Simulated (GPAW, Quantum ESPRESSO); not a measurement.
Consider Al2ZnSe4 (I-4).

```xyz
7
Lattice="-2.7515 2.7515 5.4500 2.7515 -2.7515 5.4500 2.7515 2.7515 -5.4500" Properties=species:S:1:pos:R:3 pbc="T T T"
Se    1.3758   -1.3207    4.0330
Se    1.3207    1.3758    6.8670
Se    1.3758    4.0722   -1.4170
Se    1.4308    1.3758    1.4170
Zn    0.0000    0.0000    0.0000
Al    0.0000    0.0000    5.4500
Al    0.0000    2.7515    2.7250
```

Absorber: atom 5, with 4 Se at 2.44 Å (tetrahedral, site symmetry -4). Method: Quantum ESPRESSO XSpectra, LDA, full core hole (charged cell), 7-atom cell with 5.5 Å between holes, 4×4×4 k points, dipole transitions, Lorentzian half width 0.83 eV.

Where do the maxima of the Zn K edge fall?

Main maxima up to 30 eV above the zero (height): 4.7 eV (1.68), 10.8 eV (1.05), 18.3 eV (1.05), 22.2 eV (1.01) and 27.5 eV (0.98). A K edge sees empty p states on the absorber. The total-energy difference plus the lowest empty eigenvalue puts the zero at 9677.38 eV. One term is added: -30.82 eV, since the hole is spin-paired here and a spin-polarised one costs that much less in the free atom (computed apart). The photon energy is then 9646.56 eV. The tabulated edge of the element is 9659 eV. The functional and the charged cell's background leave an error in such absolute values: in the free atom LDA prices this hole 19.1 eV below PBE (computed apart), and PBE is itself good to a few eV.

The Zn K spectrum (energy from the lowest empty level; intensity scaled to a mean of 1 over the first 20 eV; the points at xe0, where the cut of filled states can leave a spike, are interpolated; polarised curves are means over the symmetry-equivalent atoms):

```tsv
E (eV)	isotropic	ε ⊥ c	ε ∥ c
-2.0	0.09	0.09	0.10
-1.4	0.11	0.11	0.12
-0.8	0.14	0.14	0.16
-0.2	0.19	0.18	0.22
0.4	0.28	0.25	0.33
1.0	0.43	0.39	0.52
1.6	0.64	0.60	0.73
2.2	0.85	0.81	0.93
2.8	1.01	1.00	1.02
3.4	1.21	1.25	1.14
4.0	1.48	1.56	1.31
4.6	1.67	1.78	1.44
5.2	1.54	1.59	1.43
5.8	1.27	1.27	1.27
6.4	1.09	1.07	1.12
7.0	1.04	0.98	1.15
7.6	0.99	0.90	1.16
8.2	0.92	0.85	1.07
8.8	0.92	0.86	1.04
9.4	0.96	0.94	1.01
10.0	1.02	1.03	1.00
10.6	1.05	1.07	1.01
11.2	1.04	1.06	1.01
11.8	1.05	1.08	0.99
12.4	1.03	1.07	0.94
13.0	1.02	1.06	0.95
13.6	1.04	1.06	0.98
14.2	1.01	1.03	0.99
14.8	0.98	0.97	0.98
15.4	0.91	0.91	0.92
16.0	0.86	0.86	0.85
16.6	0.84	0.85	0.82
17.2	0.89	0.91	0.84
17.8	0.98	1.00	0.96
18.4	1.05	1.04	1.07
19.0	1.01	0.99	1.05
19.6	0.96	0.93	1.02
20.2	0.89	0.88	0.93
20.8	0.87	0.88	0.87
21.4	0.93	0.93	0.92
22.0	1.00	0.99	1.02
22.6	0.99	0.98	1.02
23.2	0.92	0.91	0.94
23.8	0.86	0.86	0.86
24.4	0.84	0.85	0.83
25.0	0.87	0.87	0.86
25.6	0.86	0.87	0.85
26.2	0.86	0.88	0.83
26.8	0.92	0.94	0.88
27.4	0.98	0.98	0.98
28.0	0.96	0.95	0.99
28.6	0.93	0.91	0.97
29.2	0.92	0.91	0.94
29.8	0.92	0.92	0.91
30.4	0.91	0.91	0.93
31.0	0.92	0.90	0.96
31.6	0.94	0.93	0.97
```

XSpectra leaves a spike where filled states are cut (about half a line width round xe0); it is interpolated away in tables and plots. The holes are only 5.5 Å apart, so the shape is probably not converged with cell size; no larger cell was run here. The structure is a published determination, not relaxed.

Wall times of the underlying runs (LDA, Al2ZnSe4, 7 atoms, cutoff 62 Ry), all on 4 MPI ranks of Arm Neoverse V2, shared host:

| program | run | k-mesh | core hole | wall time |
| --- | --- | --- | --- | --- |
| Quantum ESPRESSO's pw.x | SCF | 7×7×7 | – | 44 s |
| Quantum ESPRESSO's pw.x | SCF | 4×4×4 | FCH | 22 s |
| Quantum ESPRESSO's xspectra.x | absorption spectrum | 4×4×4 | FCH | 59 s |

Each time is that of one step. Some steps read the files of earlier runs, which need not all be listed here.

[Banner, clock and machine lines of the logs are left out without a mark of their own.]

[Logs are printed without paths, hosts, clocks, repeated set-up lines and the standing remarks that a program may print on its own settings, such as how far it seeks lower states.]

[Hosts, paths, dates, database ids (printed as entryN), source tags and the programs' standing remarks are cut or masked in the printed files.]

[Lists of maxima count a maximum above −3 eV only where it reaches 4 % of the highest in the window and stands out from its surroundings by 2 % of it (1.5 % where it reaches 55 %); shoulders and weaker maxima are passed over, and of the rest the first, up to two pre-edge ones and the few strongest are named.]

[This study's Quantum ESPRESSO runs used version 7.5.]
